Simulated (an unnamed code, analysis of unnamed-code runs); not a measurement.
# Ru_Ge under the (110) surface of Ge3N4: energy against depth, part 2 of 2

How does the energy of Ru_Ge change with depth under the (110) face of Ge3N4? Model: a cell of 84 host atoms with 1 Ge taken out and 1 Ru put in, a symmetric slab with vacuum.

unnamed code; plane-wave PAW DFT, PBEsol; a slab with vacuum, neutral defects.

So far. Step 2 (The clean slab): On a dense mesh the slab's energy differs by under 1 meV an atom, so the sampling is kept; the layers are compared at one sampling, where most of this error should cancel, which was not tested. Step 3 (Does the supercell reconstruct?): Atoms end at most 0.00 Å from the small cell's positions, so the small cell's structure is at least a local minimum.

## (4) The defect, layer by layer

Level of this step: plane-wave PAW DFT, PBEsol, periodic cell with vacuum; relaxation of a neutral defect in a slab; PAW set soft_1 (unnamed code).

Each layer's defect is relaxed from random displacements. Layer 1 is shown in full.

layer1_M0.relax/input.yaml

```yaml
crystal:
  lattice:
    - [9.250563, 0.0, 0.0]
    - [0.0, 13.944622, 0.0]
    - [0.0, 0.0, 20.0]
  atoms:
    - { symbol: Ge, position: [0.17002543, 0.21689622, 0.59039038] }
    - { symbol: Ge, position: [0.26498367, 0.72158995, 0.36605405] }
    - { symbol: Ge, position: [0.10717219, 0.63427688, 0.50078741] }
    - { symbol: Ge, position: [0.01229392, 0.14834013, 0.34065678] }
    - { symbol: Ge, position: [0.14774479, 0.53685833, 0.62285499] }
    - { symbol: Ge, position: [0.02141196, 0.08367987, 0.4956414] }
    - { symbol: Ge, position: [0.31190164, 0.41596768, 0.50444167] }
    - { symbol: Ge, position: [0.18548204, 0.96273502, 0.37724284] }
    - { symbol: Ge, position: [0.32100832, 0.35129533, 0.65942259] }
    - { symbol: Ge, position: [0.22635558, 0.86537184, 0.49931956] }
    - { symbol: Ge, position: [0.06861621, 0.77808635, 0.63404952] }
    - { symbol: Ge, position: [0.16327438, 0.28274396, 0.40968965] }
    - { symbol: "N", position: [0.31430079, 0.31653071, 0.56567295] }
    - { symbol: "N", position: [0.25442564, 0.85095268, 0.40825986] }
    - { symbol: "N", position: [0.07929208, 0.64875141, 0.59184624] }
    - { symbol: "N", position: [0.01900694, 0.18311636, 0.43441155] }
    - { symbol: "N", position: [0.27333461, 0.66021519, 0.45622367] }
    - { symbol: "N", position: [0.15495596, 0.28208538, 0.67711117] }
    - { symbol: "N", position: [0.14367199, 0.48989267, 0.52552229] }
    - { symbol: "N", position: [0.01819039, 1.01584982, 0.33694105] }
    - { symbol: "N", position: [0.01009125, 0.13178326, 0.58105366] }
    - { symbol: "N", position: [0.09824431, 0.7008607, 0.3256034] }
    - { symbol: "N", position: [0.23536191, 0.79894985, 0.67446428] }
    - { symbol: "N", position: [0.32320773, 0.36784985, 0.41903599] }
    - { symbol: "N", position: [0.17833996, 0.21755627, 0.32296722] }
    - { symbol: "N", position: [0.06019133, 0.83939925, 0.54386285] }
    - { symbol: "N", position: [0.31505965, 0.48378664, 0.66315464] }
    - { symbol: "N", position: [0.18961833, 0.00974462, 0.4745663] }
    - { symbol: Ge, position: [0.50336324, 0.21690963, 0.59037907] }
    - { symbol: Ge, position: [0.59832391, 0.72157456, 0.3660447] }
    - { symbol: Ge, position: [0.44050836, 0.63428338, 0.50078238] }
    - { symbol: Ge, position: [0.34561683, 0.14834006, 0.34064534] }
    - { symbol: Ge, position: [0.4810826, 0.53687264, 0.6228513] }
    - { symbol: Ge, position: [0.3547325, 0.08368659, 0.49562864] }
    - { symbol: Ge, position: [0.64523104, 0.41596887, 0.50443631] }
    - { symbol: Ge, position: [0.51882248, 0.96273932, 0.37723901] }
    - { symbol: Ru, position: [0.65434152, 0.35129887, 0.65941538] }
    - { symbol: Ge, position: [0.55969827, 0.8653911, 0.49931191] }
    - { symbol: Ge, position: [0.40194839, 0.77810134, 0.63404971] }
    - { symbol: Ge, position: [0.49660761, 0.28273792, 0.40968155] }
    - { symbol: "N", position: [0.64761135, 0.31654226, 0.56567037] }
    - { symbol: "N", position: [0.58776484, 0.85094767, 0.40825295] }
    - { symbol: "N", position: [0.41261383, 0.64876231, 0.59184326] }
    - { symbol: "N", position: [0.3523281, 0.18311811, 0.43439586] }
    - { symbol: "N", position: [0.60666746, 0.66018842, 0.4562081] }
    - { symbol: "N", position: [0.48828866, 0.28208602, 0.67710863] }
    - { symbol: "N", position: [0.47701775, 0.48990318, 0.52552522] }
    - { symbol: "N", position: [0.35151746, 1.01584569, 0.33693435] }
    - { symbol: "N", position: [0.34342175, 0.13180541, 0.58103403] }
    - { symbol: "N", position: [0.43156599, 0.70083394, 0.32561771] }
    - { symbol: "N", position: [0.56869611, 0.79890643, 0.67447597] }
    - { symbol: "N", position: [0.65653808, 0.36785028, 0.41902998] }
    - { symbol: "N", position: [0.51167918, 0.2175525, 0.32296149] }
    - { symbol: "N", position: [0.39354169, 0.83941486, 0.54386549] }
    - { symbol: "N", position: [0.64840501, 0.48379133, 0.66314348] }
    - { symbol: "N", position: [0.52295566, 0.0097526, 0.47456101] }
    - { symbol: Ge, position: [0.83671922, 0.21686913, 0.59039901] }
    - { symbol: Ge, position: [0.93165487, 0.72157623, 0.36604437] }
    - { symbol: Ge, position: [0.77384497, 0.6342895, 0.5007741] }
    - { symbol: Ge, position: [0.67895441, 0.14833635, 0.34065035] }
    - { symbol: Ge, position: [0.81442263, 0.53687687, 0.622841] }
    - { symbol: Ge, position: [0.68807559, 0.08368452, 0.49562876] }
    - { symbol: Ge, position: [0.97856093, 0.41595134, 0.50443966] }
    - { symbol: Ge, position: [0.85215025, 0.96274072, 0.37724344] }
    - { symbol: Ge, position: [0.98767173, 0.35128851, 0.65942134] }
    - { symbol: Ge, position: [0.89302144, 0.86537113, 0.49930939] }
    - { symbol: Ge, position: [0.73528595, 0.77809291, 0.6340583] }
    - { symbol: Ge, position: [0.82993772, 0.28274487, 0.40968621] }
    - { symbol: "N", position: [0.98098054, 0.31651177, 0.56567263] }
    - { symbol: "N", position: [0.92106457, 0.85094174, 0.40825202] }
    - { symbol: "N", position: [0.74592675, 0.64876044, 0.59183538] }
    - { symbol: "N", position: [0.68565954, 0.18311868, 0.43439804] }
    - { symbol: "N", position: [0.94001476, 0.66020054, 0.45621291] }
    - { symbol: "N", position: [0.82161583, 0.28208149, 0.67710944] }
    - { symbol: "N", position: [0.81035764, 0.4898873, 0.52552546] }
    - { symbol: "N", position: [0.68486548, 1.01584735, 0.33693555] }
    - { symbol: "N", position: [0.67676058, 0.13179946, 0.58103588] }
    - { symbol: "N", position: [0.76490709, 0.70081995, 0.32561236] }
    - { symbol: "N", position: [0.90203541, 0.79885507, 0.6744932] }
    - { symbol: "N", position: [0.98987225, 0.36784879, 0.41903203] }
    - { symbol: "N", position: [0.8450111, 0.21755183, 0.3229687] }
    - { symbol: "N", position: [0.72686523, 0.83941717, 0.54386825] }
    - { symbol: "N", position: [0.98171554, 0.48377926, 0.66314738] }
    - { symbol: "N", position: [0.8562964, 0.00975204, 0.47456214] }
basis:
  ecutwfc: 420
  xc_grid: 2
hamiltonian:
  xc: pbesol
  pseudopotentials: { kind: paw, paw: { folder: soft_1 }, xc_functional: pbe }
kpoints:
  mp_grid: { grid: [2, 2, 1] }
scf:
  occupations: { method: fermi_dirac, width: 0.01 }
  max_iter: 100
output:
  forces: true
relax:
  f_tol: 0.03
  max_steps: 90
  random_displacement: { amplitude: 0.05, seed: 1565 }
```

Started as:

```sh
> dft run input.yaml --threads 32 --pin off --max-ram 84787MiB --backend cuda --events-out ev --progress --plain --runs-dir out --max-vram 78GiB
```

The program printed:

```text
[...]
Crystal: 84 atoms, lattice volume = 2579.912 Å³
Basis set: ecut = 420 eV, 50455 PW (Γ), exchange–correlation on 128×192×270 points (8 copies of the dense FFT grid, shifted against one another)
Bands: 457, of which v1, the nominal top of the filled ones, is band 373 counted from 1 (372 counted from 0)
[...]
k-points: 4
[...]
SCF iter   2: F=—  HF=-173102.072499 eV  |F-HF|=—  |Δ(HF+E_count)|=    1.83e2  Δρ=1.74e-1  dr2=1.91e3  ethr=3.10e-3  ⟨swp⟩=8.0  Hψ=5112  notcnv=0  defer=298  recentre
[...]
SCF 1 converged in 26 iterations: F = -172833.081159 eV  dr2 = 8.41e-6
[...]
relax step   1: F+E_penalty+E_count = -172833.08115941 eV  Δ(F+E_penalty+E_count) = +0.000e0 eV  max|allowed force component| = 2.096e0 eV/Å  Δτ_max = 0.0000 Å  (26 SCF iters, dr2 threshold 2.25e-5 eV [...]
[...]
SCF 8 converged in 17 iterations: F = -172835.914189 eV  dr2 = 7.15e-8
[...]
SCF converged after 17 iterations
[...]
```

Elapsed: 17 s, on 1 × NVIDIA GB200 with 32 threads of Arm Neoverse V2, shared host; peak memory 1.8 GiB.

Relaxation path:

```tsv
step	energy less that of the first step (eV)	largest force component (eV/Å)
1	0.0000	2.0956
2	-2.1803	1.1524
3	-2.4856	0.7609
4	-2.7726	0.5117
5	-2.8240	0.1427
6	-2.8246	0.3658
7	-2.8323	0.0398
8	-2.8330	0.0152
```

The atoms that moved most (Å, from the sites as typed, ahead of the random displacement, the mean shift of all atoms taken out):

```tsv
atom	dx	dy	dz	length
Ru37	0.044	-0.024	0.294	0.298
N41	0.071	0.010	0.257	0.267
N52	-0.016	-0.065	0.173	0.185
N74	0.089	-0.152	0.049	0.182
Ge35	-0.019	-0.034	0.163	0.168
Ge29	0.050	-0.051	0.083	0.109
N46	-0.045	-0.044	0.076	0.099
N55	-0.078	0.050	-0.035	0.099
```

Neighbours of Ru37 at the end:

```tsv
atom	distance (Å)
N46	1.905
N74	1.934
N55	1.946
N41	1.964
Ge29	2.843
Ge57	3.000
Ge65	3.055
Ge61	3.128
Ge9	3.157
```

All relaxations:

```tsv
layer	depth (Å)	moment (μB)	outcome	structures computed	largest displacement from the input (Å)	time
1	0.35	0	converged	8	0.30	17 s
2	0.86	0	converged	9	0.23	17 s
3	3.45	0	converged	26	0.65	58 s
```

The relaxation ends 34 meV an atom lower than the displaced start, with a largest force component of 0.015 eV/Å.

## (5) Energies and states

Single points on the relaxed structures give the energies, all at one sampling, and show where the defect's states lie.

layer2_M0.point.pbesol/input.yaml

```yaml
crystal:
  lattice:
    - [9.250563, 0.0, 0.0]
    - [0.0, 13.944622, 0.0]
    - [0.0, 0.0, 20.0]
  atoms:
    - { symbol: Ge, position: [0.16667777, 0.21750953, 0.59093884] }
    - { symbol: Ge, position: [0.26983309, 0.72243378, 0.36478098] }
    - { symbol: Ge, position: [0.11272748, 0.6307945, 0.49864643] }
    - { symbol: Ge, position: [0.00817953, 0.14799697, 0.34015262] }
    - { symbol: Ge, position: [0.14062579, 0.53551541, 0.62341164] }
    - { symbol: Ge, position: [0.01799073, 0.08468262, 0.49580307] }
    - { symbol: Ge, position: [0.30885294, 0.41636117, 0.50470211] }
    - { symbol: Ge, position: [0.18288829, 0.96187788, 0.37605296] }
    - { symbol: Ge, position: [0.31772553, 0.3520423, 0.6605075] }
    - { symbol: Ge, position: [0.22528888, 0.8684111, 0.49890484] }
    - { symbol: Ge, position: [0.07015414, 0.77715903, 0.62968203] }
    - { symbol: Ge, position: [0.15963658, 0.2828088, 0.40986379] }
    - { symbol: "N", position: [0.31167001, 0.31815286, 0.5667756] }
    - { symbol: "N", position: [0.2570923, 0.85161694, 0.40899582] }
    - { symbol: "N", position: [0.10077317, 0.65279065, 0.59096498] }
    - { symbol: "N", position: [0.01409339, 0.18314942, 0.4342186] }
    - { symbol: "N", position: [0.27708116, 0.65341168, 0.452746] }
    - { symbol: "N", position: [0.152067, 0.28254891, 0.67828784] }
    - { symbol: "N", position: [0.13920075, 0.49034632, 0.52650472] }
    - { symbol: "N", position: [0.01439068, 1.01515262, 0.33652127] }
    - { symbol: "N", position: [0.00647222, 0.13223089, 0.58140433] }
    - { symbol: "N", position: [0.10253589, 0.70499588, 0.32472156] }
    - { symbol: "N", position: [0.24687169, 0.80670935, 0.66993747] }
    - { symbol: "N", position: [0.31964701, 0.36816292, 0.41968543] }
    - { symbol: "N", position: [0.17437623, 0.21766564, 0.3231269] }
    - { symbol: "N", position: [0.06004253, 0.8435468, 0.545619] }
    - { symbol: "N", position: [0.30924141, 0.485886, 0.66398979] }
    - { symbol: "N", position: [0.1863193, 0.01004434, 0.47458585] }
    - { symbol: Ge, position: [0.49992517, 0.21734253, 0.59105642] }
    - { symbol: Ge, position: [0.60407406, 0.72335544, 0.36446743] }
    - { symbol: Ge, position: [0.44569738, 0.63648178, 0.49786058] }
    - { symbol: Ge, position: [0.34212056, 0.1482972, 0.34024128] }
    - { symbol: Ge, position: [0.47535541, 0.53456075, 0.62297785] }
    - { symbol: Ge, position: [0.35099235, 0.08467798, 0.49583069] }
    - { symbol: Ge, position: [0.64094044, 0.41562037, 0.50513747] }
    - { symbol: Ge, position: [0.51607962, 0.96212555, 0.37704707] }
    - { symbol: Ge, position: [0.65127923, 0.35119011, 0.66099334] }
    - { symbol: Ge, position: [0.55879326, 0.8667343, 0.49938867] }
    - { symbol: Ru, position: [0.41508733, 0.77481298, 0.63393312] }
    - { symbol: Ge, position: [0.49300295, 0.28283552, 0.4099506] }
    - { symbol: "N", position: [0.64499008, 0.31758078, 0.5671264] }
    - { symbol: "N", position: [0.59245653, 0.85206329, 0.40939865] }
    - { symbol: "N", position: [0.43561981, 0.6539002, 0.59131516] }
    - { symbol: "N", position: [0.34825373, 0.18305739, 0.43424026] }
    - { symbol: "N", position: [0.61337227, 0.65783204, 0.45364158] }
    - { symbol: "N", position: [0.4848249, 0.28232527, 0.67836095] }
    - { symbol: "N", position: [0.47326887, 0.49164376, 0.52620019] }
    - { symbol: "N", position: [0.34898573, 1.01549812, 0.33653012] }
    - { symbol: "N", position: [0.33941807, 0.13260296, 0.58134704] }
    - { symbol: "N", position: [0.43680314, 0.70525847, 0.32453636] }
    - { symbol: "N", position: [0.57614457, 0.79929976, 0.67673373] }
    - { symbol: "N", position: [0.65308, 0.36785283, 0.42003824] }
    - { symbol: "N", position: [0.50782109, 0.21832661, 0.32302656] }
    - { symbol: "N", position: [0.3929634, 0.82890068, 0.54044467] }
    - { symbol: "N", position: [0.64299243, 0.48477255, 0.66466194] }
    - { symbol: "N", position: [0.51896303, 0.00872539, 0.47593411] }
    - { symbol: Ge, position: [0.8337362, 0.21670254, 0.59131804] }
    - { symbol: Ge, position: [0.93663061, 0.72347277, 0.36561038] }
    - { symbol: Ge, position: [0.77835644, 0.6309611, 0.49882699] }
    - { symbol: Ge, position: [0.67489761, 0.14822791, 0.34028379] }
    - { symbol: Ge, position: [0.80746108, 0.53541443, 0.62376248] }
    - { symbol: Ge, position: [0.68390554, 0.08435316, 0.49618934] }
    - { symbol: Ge, position: [0.97474911, 0.41511172, 0.50493765] }
    - { symbol: Ge, position: [0.84895338, 0.96136574, 0.37660935] }
    - { symbol: Ge, position: [0.98436377, 0.35168126, 0.66093883] }
    - { symbol: Ge, position: [0.89118508, 0.87032361, 0.50052923] }
    - { symbol: Ge, position: [0.7506277, 0.77585368, 0.63081337] }
    - { symbol: Ge, position: [0.82664338, 0.28229148, 0.41014511] }
    - { symbol: "N", position: [0.97818854, 0.31754551, 0.56717921] }
    - { symbol: "N", position: [0.92347786, 0.85174905, 0.41071924] }
    - { symbol: "N", position: [0.75744171, 0.65102055, 0.59104664] }
    - { symbol: "N", position: [0.68080512, 0.18266631, 0.43439285] }
    - { symbol: "N", position: [0.94496997, 0.65823961, 0.45568726] }
    - { symbol: "N", position: [0.8188081, 0.28189031, 0.67857078] }
    - { symbol: "N", position: [0.80650962, 0.49029012, 0.52646176] }
    - { symbol: "N", position: [0.68121387, 1.01546935, 0.33677837] }
    - { symbol: "N", position: [0.67260697, 0.13232131, 0.58170173] }
    - { symbol: "N", position: [0.77085346, 0.70578967, 0.32416965] }
    - { symbol: "N", position: [0.91079416, 0.79714155, 0.67727606] }
    - { symbol: "N", position: [0.98641879, 0.36813907, 0.41969514] }
    - { symbol: "N", position: [0.84086616, 0.2178956, 0.32314514] }
    - { symbol: "N", position: [0.72526154, 0.84257356, 0.54666165] }
    - { symbol: "N", position: [0.97602465, 0.48552, 0.6645017] }
    - { symbol: "N", position: [0.85269322, 0.00982535, 0.47538984] }
basis:
  ecutwfc: 420
  xc_grid: 2
hamiltonian:
  xc: pbesol
  pseudopotentials: { kind: paw, paw: { folder: soft_1 }, xc_functional: pbe }
kpoints:
  mp_grid: { grid: [2, 2, 1] }
scf:
  occupations: { method: fermi_dirac, width: 0.01 }
  max_iter: 100
output:
  forces: true
  eigenvalues: true
  eigenstates: { localisation: true }
  populations: true
  write_density: true
  write_potential: true
  volumetric_format: npy
checkpoint:
  write: "../layer2_M0.point.pbesol.run"
  compress: false
  write_wavefunctions: false
  write_every: 100000
```

The program printed:

```text
[...]
Crystal: 84 atoms, lattice volume = 2579.912 Å³
Basis set: ecut = 420 eV, 50455 PW (Γ), exchange–correlation on 128×192×270 points (8 copies of the dense FFT grid, shifted against one another)
Bands: 457, of which v1, the nominal top of the filled ones, is band 373 counted from 1 (372 counted from 0)
[...]
SCF iter   2: F=—  HF=-172911.126801 eV  |F-HF|=—  |Δ(HF+E_count)|=    1.01e1  Δρ=1.09e-1  dr2=5.56e2  ethr=3.10e-3  ⟨swp⟩=6.5  Hψ=4647  notcnv=0  defer=303
[...]
SCF iter  16: F=—  HF=-172837.491676 eV  |F-HF|=—  |Δ(HF+E_count)|=   5.55e-7  Δρ=3.28e-6  dr2=3.41e-7  ethr=1.98e-10  ⟨swp⟩=2.5  Hψ=2338  notcnv=0  defer=304
SCF iter  17: F=-172837.491678 eV  HF=-172837.491677 eV  |F-HF|=1.04e-6  |Δ(HF+E_count)|=   5.72e-7  Δρ=1.50e-6  dr2=5.99e-8  ethr=1.34e-11  ⟨swp⟩=29.0  Hψ=19992  notcnv=0
SCF 1 converged in 17 iterations: F = -172837.491678 eV  dr2 = 5.99e-8
[...]
SCF converged after 17 iterations
[...]
--- Löwdin populations: 84 sites ---
[...]
spilling = 0.005736 (of n_electrons = 746.000000)
[...]
```

Wall time 6.2 s (1 × NVIDIA GB200 with 32 threads); peak memory 4.4 GiB.

In the SCF lines HF is the Harris–Foulkes energy and dr2 the Hartree energy of the density residual, in eV; the loop may stop once dr2 is under the threshold and the program's other checks hold. Hψ counts applications of the Hamiltonian.

States next to the filling edge at the first k-point, on the run's own zero (eigenstates.tsv). The participation number counts the atoms that a state is spread over, of 84; bands count from 0.

```tsv
spin	band	energy (eV)	occupation	participation	largest share on	share
both	368	0.067	2.00	8.3	N50	0.28
both	369	0.180	2.00	8.9	Ru39	0.27
both	370	0.645	2.00	3.1	N50	0.49
both	371	0.654	2.00	3.2	N78	0.50
both	372	0.800	2.00	61.6	N22	0.04
both	373	1.440	1.80	6.0	Ru39	0.31
both	374	1.488	0.13	51.0	Ru39	0.05
both	375	1.820	0.00	40.1	Ru39	0.07
both	376	1.873	0.00	48.6	Ru39	0.05
both	377	2.025	0.00	27.0	Ru39	0.15
both	378	2.151	0.00	44.9	Ru39	0.08
```

Against the clean slab and Ge (diamond) and Ru (hcp):

```tsv
layer	depth (Å)	total moment (μB)	formation energy (eV)	against the deepest layer (eV)
1	0.35	0	2.75	0.47
2	0.86	0	1.17	-1.11
3	3.45	0	2.29	0.00
```

## (6) What came out

```
highest less deepest of the layers obtained (PBEsol) : 0.47 eV
layer of the lowest energy (PBEsol)                  : 2
```

What this shows: Under PBEsol Ru_Ge is 0.47 eV higher in layer 1 than in layer 3, 3.5 Å down, and layer 2 is lowest of all, by 1.11 eV: it gathers just under the surface. At 600 K the Boltzmann factor between the best layer and the deepest is about 10^9 a site, entropy of vibration left out. The two deepest layers differ by 1.11 eV, so it has not levelled off: the slab is too thin, or the sites are unlike. The clean slab's gap at this sampling is 0.00 eV; it is small, so surface states can take up the defect's carriers. Limits: neutral states alone; one site a layer, which need not be the same crystallographic site in every layer, at most four layers; one defect on one side of the slab, 9.3 Å from its images and with no dipole correction; the deepest layer of so thin a slab is not yet bulk, and the thickness was not varied; the in-plane lattice is the database's, not relaxed here; no adsorbates, no temperature.

[Logs are printed without paths, hosts, clocks, repeated set-up lines and the standing remarks that a program may print on its own settings, such as how far it seeks lower states.]

[Hosts, paths, dates, database ids (printed as entryN), source tags and the programs' standing remarks are cut or masked in the printed files.]

[Maps of the electrostatic potential energy from the unnamed code leave out the sawtooth potential of an applied field or a dipole correction, so their vacuum need not be flat.]
